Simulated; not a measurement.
**Cl_i (8-fold void) (−1) in a 54-atom cell of NaCl (Fm-3m)**

How does the lattice of NaCl (Fm-3m) respond to Cl_i (8-fold void) at charge −1, and which states lie at the filling edge? The model is a cell of 54 host atoms with 1 Cl put in.

Method: plane-wave PAW DFT, PBEsol; relaxation and single points of a defect supercell at fixed charge in a uniform background.

## Step 1: The starting structure

The cell holds 55 atoms: 27 Na and 28 Cl. Cell: a = 11.883 Å, b = 11.883 Å, c = 11.883 Å, α = 60.0°, β = 60.0°, γ = 60.0°. It derives from NaCl (space group Fm-3m). Nearest the centre at fractional (0.250, 0.250, 0.917): Cl55 at 0.00 Å, Na25 at 2.43 Å, Cl2 at 2.43 Å, Na19 at 2.43 Å, Na7 at 2.43 Å, Cl12 at 2.43 Å, Cl24 at 2.43 Å, Na29 at 2.43 Å. The cell carries charge −1.

Structure file:

```xyz
55
Lattice="0.0000 8.4029 8.4029 8.4029 0.0000 8.4029 8.4029 8.4029 0.0000" Properties=species:S:1:pos:R:3 pbc="T T T"
Na    0.0000    0.0000    0.0000
Cl    2.8010    2.8010    2.8010
Na    2.8010    2.8010    0.0000
Cl    5.6019    5.6019    2.8010
Na    5.6019    5.6019    0.0000
Cl    8.4029    8.4029    2.8010
Na    2.8010    0.0000    2.8010
Cl    5.6019    2.8010    5.6019
Na    5.6019    2.8010    2.8010
Cl    8.4029    5.6019    5.6019
Na    8.4029    5.6019    2.8010
Cl   11.2038    8.4029    5.6019
Na    5.6019    0.0000    5.6019
Cl    8.4029    2.8010    8.4029
Na    8.4029    2.8010    5.6019
Cl   11.2038    5.6019    8.4029
Na   11.2038    5.6019    5.6019
Cl   14.0048    8.4029    8.4029
Na    0.0000    2.8010    2.8010
Cl    2.8010    5.6019    5.6019
Na    2.8010    5.6019    2.8010
Cl    5.6019    8.4029    5.6019
Na    5.6019    8.4029    2.8010
Cl    8.4029   11.2038    5.6019
Na    2.8010    2.8010    5.6019
Cl    5.6019    5.6019    8.4029
Na    5.6019    5.6019    5.6019
Cl    8.4029    8.4029    8.4029
Na    8.4029    8.4029    5.6019
Cl   11.2038   11.2038    8.4029
Na    5.6019    2.8010    8.4029
Cl    8.4029    5.6019   11.2038
Na    8.4029    5.6019    8.4029
Cl   11.2038    8.4029   11.2038
Na   11.2038    8.4029    8.4029
Cl   14.0048   11.2038   11.2038
Na    0.0000    5.6019    5.6019
Cl    2.8010    8.4029    8.4029
Na    2.8010    8.4029    5.6019
Cl    5.6019   11.2038    8.4029
Na    5.6019   11.2038    5.6019
Cl    8.4029   14.0048    8.4029
Na    2.8010    5.6019    8.4029
Cl    5.6019    8.4029   11.2038
Na    5.6019    8.4029    8.4029
Cl    8.4029   11.2038   11.2038
Na    8.4029   11.2038    8.4029
Cl   11.2038   14.0048   11.2038
Na    5.6019    5.6019   11.2038
Cl    8.4029    8.4029   14.0048
Na    8.4029    8.4029   11.2038
Cl   11.2038   11.2038   14.0048
Na   11.2038   11.2038   11.2038
Cl   14.0048   14.0048   14.0048
Cl    9.8034    9.8034    4.2014
```

Screening for the image-charge correction: ε∞ = 2.56, ε0 = 6.02, from a response run on this crystal (DFPT, PBEsol) at that run's own cell.

The cell's shortest repeat is 11.9 Å.

## Step 2: Relaxation, PBEsol

Random displacements of about 0.05 Å break the site symmetry at the start, so that the relaxation can reach a distorted minimum if there is one. Forces are taken at one point at (¼, ¼, ¼). The cell holds 1 electron more than the neutral one, with a uniform background that keeps it neutral on the whole.

qm1.relax/input.yaml reads:

```yaml
crystal:
  lattice:
    - [0.0, 2.80096063, 2.80096063]
    - [2.80096063, 0.0, 2.80096063]
    - [2.80096063, 2.80096063, 0.0]
  atoms:
    - { symbol: Na, position: [0.0, 0.0, 0.0] }
    - { symbol: Cl, position: [0.5, 0.5, 0.5] }
  supercell: [3, 3, 3]
  defects: [{ interstitial: { symbol: Cl, position: [0.25, 0.25, 0.916667] } }]
total_charge: -1
basis:
  ecutwfc: 420
  xc_grid: 2
hamiltonian:
  xc: pbesol
  pseudopotentials: { kind: paw, paw: { folder: soft_1 }, xc_functional: pbe }
kpoints:
  mp_grid: { grid: [1, 1, 1], shift: [0.25, 0.25, 0.25] }
scf:
  occupations: { method: fixed }
  max_iter: 100
output:
  forces: true
  charged_corrections: { epsilon: 2.56, static_epsilon: 6.02 }
relax:
  f_tol: 0.02
  max_steps: 80
  random_displacement: { amplitude: 0.05, seed: 4922 }
checkpoint:
  write: "../qm1.relax.run"
  compress: false
  write_wavefunctions: true
  write_every: 100000
```

On the command line:

```bash
> dft run input.yaml --threads 4 --pin off --max-ram 7536MiB --backend cpu --events-out ev --progress --plain --runs-dir out
```

Numbers of over 12 decimals in the logs are rounded to 6 here.

Log:

```text
[... repeated set-up lines and file paths are left out, and long positions are rounded to six places ...]
Engine: dft, x86_64-unknown-linux-gnu
Pseudopotentials: kind: paw
Pseudopotential: Na, paw, valence charge 9, recommended cutoff 420 eV (normal), soft_1/Na.paw
Pseudopotential: Cl, paw, valence charge 7, recommended cutoff 420 eV (normal), soft_1/Cl.paw
Functional definition: PBEsol
  exchange = pbesol_x
  correlation = pbesol_c
Crystal: 55 atoms, lattice volume = 1186.628 Å³
Basis set: ecut = 420 eV, 23289 PW (Γ), exchange–correlation on 160×160×160 points (8 copies of the dense FFT grid, shifted against one another)
Bands: 275, of which v1, the nominal top of the filled ones, is band 220 counted from 1 (219 counted from 0)
Symmetry: 1 space group operations
k-points: 1
Non-local potential: Na, projectors of the file, l = 0: 3, l = 1: 2, l = 2: 1
Non-local potential: Cl, projectors of the file, l = 0: 2, l = 1: 2, l = 2: 1
PAW form: soft (Blöchl's): semilocal exchange-correlation on the pseudo side does not see the compensation charge
PAW frozen core: Na, regenerated for the run's functional, and the local potential with it (the file was generated under x = pbe(κ = 0.804, μ = 0.219515), c = pbe(β = 0.066725))
PAW frozen core: Cl, regenerated for the run's functional, and the local potential with it (the file was generated under x = pbe(κ = 0.804, μ = 0.219515), c = pbe(β = 0.066725))
PAW one-centre angular grid: Na, 110 points (default); XC on 64 Gauss nodes
PAW one-centre angular grid: Cl, 110 points (default); XC on 64 Gauss nodes
Initial density: superposition of atomic densities (chi_scale 0.1, normalization cell, long waves kept (reshape's long-wave potential 0.23 eV rms))
Initial wavefunctions: pseudopotential atomic-orbital guess
Functional: x = pbesol(κ = 0.804, μ = 0.123457), c = pbesol(β = 0.046)
SCF iter   1: F=—  HF=-69664.036504 eV  |F-HF|=—  |Δ(HF+E_count)|=         —  Δρ=7.10e-2  dr2=5.22e1  ethr=3.10e-3  ⟨swp⟩=5.0  Hψ=766  notcnv=0  defer=53
preconditioner: auto → Resta (q_TF=auto, 2.312 Å⁻¹)  ε∞=3.0  [insulator: Δε(μ)=1.041 eV  Ē_g=11.378 eV  n_scr=258 (ndim 8)  ℏωp=16.1 eV  f_vac=0.000  ε∞_Penn≈3.0]
SCF iter   2: F=—  HF=-69642.166509 eV  |F-HF|=—  |Δ(HF+E_count)|=    2.19e1  Δρ=2.27e-2  dr2=7.58e0  ethr=3.10e-3  ⟨swp⟩=3.0  Hψ=525  notcnv=0  defer=53
SCF iter   3: F=—  HF=-69639.109854 eV  |F-HF|=—  |Δ(HF+E_count)|=    3.06e0  Δρ=7.22e-3  dr2=8.39e-1  ethr=1.72e-3  ⟨swp⟩=2.0  Hψ=430  notcnv=0  defer=53
SCF iter   4: F=—  HF=-69638.862731 eV  |F-HF|=—  |Δ(HF+E_count)|=   2.47e-1  Δρ=1.22e-3  dr2=2.81e-2  ethr=1.91e-4  ⟨swp⟩=4.0  Hψ=517  notcnv=0  defer=53
SCF iter   5: F=—  HF=-69638.868973 eV  |F-HF|=—  |Δ(HF+E_count)|=   6.24e-3  Δρ=5.29e-4  dr2=2.88e-3  ethr=6.39e-6  ⟨swp⟩=4.0  Hψ=565  notcnv=0  defer=53
SCF iter   6: F=—  HF=-69638.872185 eV  |F-HF|=—  |Δ(HF+E_count)|=   3.21e-3  Δρ=7.97e-5  dr2=7.83e-5  ethr=6.55e-7  ⟨swp⟩=2.0  Hψ=343  notcnv=0  defer=53
SCF iter   7: F=—  HF=-69638.872315 eV  |F-HF|=—  |Δ(HF+E_count)|=   1.30e-4  Δρ=2.21e-5  dr2=5.36e-6  ethr=2.27e-9  ⟨swp⟩=5.0  Hψ=925  notcnv=0
SCF iter   8: F=-69638.872320 eV  HF=-69638.872320 eV  |F-HF|=3.66e-8  |Δ(HF+E_count)|=   4.87e-6  Δρ=4.96e-6  dr2=2.31e-7  ethr=1.22e-9  ⟨swp⟩=3.0  Hψ=928  notcnv=0
SCF 1 converged in 8 iterations: F = -69638.872320 eV  dr2 = 2.31e-7
  greatest PAW one-centre occupation: 0.999 electrons in one spin orbital (limit 2), on the Na atom at site 18 (counted from 0), in its partial waves of l = 0
relax step   1: F+E_penalty+E_count = -69638.87231996 eV  Δ(F+E_penalty+E_count) = +0.000e0 eV  max|allowed force component| = 2.744e0 eV/Å  Δτ_max = 0.0000 Å  (8 SCF iters, dr2 threshold 1.00e-5 eV, accepted)
[... the SCF cycles and remarks between the steps are left out from here to the last step ...]
relax step   2: F+E_penalty+E_count = -69641.50963557 eV  Δ(F+E_penalty+E_count) = -2.637e0 eV  max|allowed force component| = 1.472e0 eV/Å  Δτ_max = 0.1948 Å  (4 SCF iters, dr2 threshold 1.00e-4 eV, accepted)
relax step   3: F+E_penalty+E_count = -69642.81760525 eV  Δ(F+E_penalty+E_count) = -1.308e0 eV  max|allowed force component| = 5.787e-1 eV/Å  Δτ_max = 0.1949 Å  (4 SCF iters, dr2 threshold 1.00e-4 eV, accepted)
relax step   4: F+E_penalty+E_count = -69643.24840759 eV  Δ(F+E_penalty+E_count) = -4.308e-1 eV  max|allowed force component| = 2.197e-2 eV/Å  Δτ_max = 0.2000 Å  (6 SCF iters, dr2 threshold 5.18e-5 eV, accepted)
relax step   5: F+E_penalty+E_count = -69643.24841046 eV  Δ(F+E_penalty+E_count) = -2.863e-6 eV  max|allowed force component| = 2.224e-2 eV/Å  Δτ_max = 0.0000 Å  (3 SCF iters, accepted)
SCF iter   1: F=—  HF=-69643.250684 eV  |F-HF|=—  |Δ(HF+E_count)|=         —  Δρ=7.21e-4  dr2=4.22e-3  ethr=7.35e-6  ⟨swp⟩=5.0  Hψ=508  notcnv=0  defer=53
SCF iter   2: F=—  HF=-69643.249330 eV  |F-HF|=—  |Δ(HF+E_count)|=   1.35e-3  Δρ=3.69e-4  dr2=1.04e-3  ethr=9.60e-7  ⟨swp⟩=2.0  Hψ=418  notcnv=0  defer=53
SCF iter   3: F=—  HF=-69643.248888 eV  |F-HF|=—  |Δ(HF+E_count)|=   4.42e-4  Δρ=2.81e-5  dr2=1.25e-5  ethr=2.37e-7  ⟨swp⟩=2.0  Hψ=425  notcnv=0  defer=53
SCF iter   4: F=—  HF=-69643.249802 eV  |F-HF|=—  |Δ(HF+E_count)|=   9.14e-4  Δρ=7.55e-6  dr2=7.29e-7  ethr=2.83e-9  ⟨swp⟩=2.0  Hψ=425  notcnv=0  defer=47
SCF iter   5: F=-69643.249802 eV  HF=-69643.249802 eV  |F-HF|=5.36e-9  |Δ(HF+E_count)|=   2.39e-7  Δρ=2.14e-6  dr2=7.16e-8  ethr=2.27e-11  ⟨swp⟩=5.0  Hψ=982  notcnv=0
SCF 6 converged in 5 iterations: F = -69643.249802 eV  dr2 = 7.16e-8
relax step   6: F+E_penalty+E_count = -69643.24980243 eV  Δ(F+E_penalty+E_count) = -1.392e-3 eV  max|allowed force component| = 6.962e-3 eV/Å  Δτ_max = 0.0165 Å  (5 SCF iters, accepted)
NSCF: frozen V_eff on 1 k-points
the band table was solved once a step of the walk had ended and its energy, with any forces and stress, was formed, with the checks that follow a solve (1317 applications of the Hamiltonian). They found nothing against the state; [...]
SCF converged after 5 iterations
Free energy (F): -69643.249802 eV
Harris-Foulkes:  -69643.249802 eV  (|F-HF|=5.36e-9)
Internal energy: -69643.249802 eV  (E = F + TS)
E sigma→0 (E₀):  -69643.249802 eV
Fermi energy:    2.821510 eV
--- Per-component energies (eV) ---
  E_band       = -6217.063691
  E_kinetic    = 7379.471628
  E_local      = -45159.454755  (includes V_loc(G=0)·N_el)
  E_nonlocal   = 8416.725564
  E_hartree    = 15218.313456
  E_xc         = -3994.608568
  E_vxc        = -4563.633935  (∫ρ·V_xc dr)
  E_paw        = -25622.441409  (= ΣΔE_a)
  E_vpaw       = -2726.798948  (= ΣTr[D̂ρ^β])
  E_aug_tail   = 0.003770  (compensation charges beyond the density's cutoff)
  E_ewald      = -25884.932323
  E_core_change = 3.672835  (= ΣΔE_core)
  E_smearing   = -0.000000  (= −TS)
  E_closure    = -0.000000  (closes the sum)
  E_deformation_potential = -10.395919  (in the stress; not in F)
  Σ components = -69643.249802   (vs F -69643.249802, Δ=0.00e0)
--- Forces (eV/Å), atoms counted from 1 ---
  atom   1  Na     0.00047440     0.00010309    -0.00003947
  atom   2  Cl    -0.00324643    -0.00452549     0.00298337
  [... 3 atoms left out ...]
  atom   6  Cl    -0.00136106    -0.00307217    -0.00059034
  atom   7  Na     0.00071181     0.00160125     0.00156092
  [... 4 atoms left out ...]
  atom  12  Cl    -0.00015908    -0.00092836     0.00019430
  [... 6 atoms left out ...]
  atom  19  Na    -0.00132789    -0.00040069     0.00103538
  atom  20  Cl     0.00104001    -0.00093581    -0.00014061
  [... 3 atoms left out ...]
  atom  24  Cl     0.00298735    -0.00339133    -0.00264452
  atom  25  Na    -0.00030999     0.00011578    -0.00006854
  [... 3 atoms left out ...]
  atom  29  Na     0.00026920     0.00271121    -0.00169884
  [... 25 atoms left out ...]
  atom  55  Cl     0.00192911     0.00695973     0.00168722
  max |Σ_I F_I| component: 1.27e-4 eV/Å
--- Charged-cell corrections in eV (Makov–Payne, q = -1.000 e, ε = 6.020) ---
  F (periodic)     = -69643.249802  (uncorrected; the corrections below are reported, never added to it)
  E_corr1          = +0.326282  (monopole, q²α_M/2εL)
  F Makov-Payne    = -69642.923520  (F + E_corr1; no measured alignment; for a localised charge, not one spread in a band: unchecked)
  no potential alignment in this run, which stands beside a crystal: run the host's input off dft write-host-input, and read the two finished runs by dft place-levels (neither reads a slab, a wire or a sheet, whose cell leaves a vacuum)
--- Band table (eV) ---
  k-point 0: bands = ["-47.4858", "-47.4854", "-47.4851", "-47.4846", [... 267 left out ...] "11.0897", "11.0910", "11.1635", "11.1642"]
--- Relaxed structure (6 steps of the walk, 6 accepted, 0 SCFs on fresh bases) ---
  F+E_penalty+E_count = -69643.24980243 eV   max|allowed force component| = 6.962e-3 eV/Å
  atoms:
    - { symbol: Na, position: [-0.005155, -0.003961, 0.002258] }
    - { symbol: Cl, position: [0.146095, 0.146624, 0.226151] }
    [... 3 atoms left out ...]
    - { symbol: Cl, position: [0.145626, 0.147000, 0.813717] }
    - { symbol: Na, position: [-0.009877, 0.336351, 0.002869] }
    [... 4 atoms left out ...]
    - { symbol: Cl, position: [0.145895, 0.560223, 0.813284] }
    [... 6 atoms left out ...]
    - { symbol: Na, position: [0.334884, -0.008031, 0.003356] }
    - { symbol: Cl, position: [0.500983, 0.166025, 0.168559] }
    [... 3 atoms left out ...]
    - { symbol: Cl, position: [0.558554, 0.147166, 0.813605] }
    - { symbol: Na, position: [0.335643, 0.336707, 0.002838] }
    [... 3 atoms left out ...]
    - { symbol: Na, position: [0.335360, 0.336982, 0.657640] }
    [... 25 atoms left out ...]
    - { symbol: Cl, position: [0.248964, 0.250937, 0.916492] }
```

It took 32 s on 4 threads of Intel Xeon 6975P-C (Granite Rapids), shared host; peak memory 2.1 GiB.

Step by step:

| step | energy less that of the first step (eV) | largest force component (eV/Å) |
| --- | --- | --- |
| 1 | 0.0000 | 2.7442 |
| 2 | -2.6373 | 1.4717 |
| 3 | -3.9453 | 0.5787 |
| 4 | -4.3761 | 0.0220 |
| 5 | -4.3761 | 0.0222 |
| 6 | -4.3775 | 0.0070 |

The atoms that moved most (Å, from the sites as typed, ahead of the random displacement, the mean shift of all atoms taken out):

| atom | dx | dy | dz | length |
| --- | --- | --- | --- | --- |
| Cl6 | -0.334 | -0.335 | -0.337 | 0.581 |
| Cl12 | 0.334 | -0.336 | 0.336 | 0.581 |
| Cl24 | -0.333 | 0.333 | 0.333 | 0.577 |
| Cl2 | 0.328 | 0.334 | -0.337 | 0.576 |
| Na29 | -0.049 | -0.052 | 0.052 | 0.089 |
| Na7 | 0.046 | -0.052 | -0.053 | 0.087 |
| Na25 | 0.048 | 0.050 | 0.052 | 0.087 |
| Na19 | -0.043 | 0.048 | -0.050 | 0.081 |

The largest force component ends at 0.0070 eV/Å, within the tolerance of 0.02 eV/Å. The energy fell by 4.38 eV, counted from the randomly displaced start.

Neighbours of Cl55 at the end:

| atom | distance (Å) |
| --- | --- |
| Na25 | 2.511 |
| Na7 | 2.511 |
| Na29 | 2.512 |
| Na19 | 2.513 |
| Cl12 | 3.001 |
| Cl24 | 3.004 |
| Cl2 | 3.005 |
| Cl6 | 3.008 |

(Continued in part 2 of 2.)

[Logs are printed without paths, hosts, clocks, repeated set-up lines and the standing remarks that a program may print on its own settings, such as how far it seeks lower states.]

[Hosts, paths, dates, database ids (printed as entryN), source tags and the programs' standing remarks are cut or masked in the printed files.]

[A defect's name tells the site on which it was built; relaxed atoms can leave that site.]

[For some hosts the program warned that the k-mesh of the response run may be too coarse for force constants and the static dielectric constant; such warnings are not shown here.]
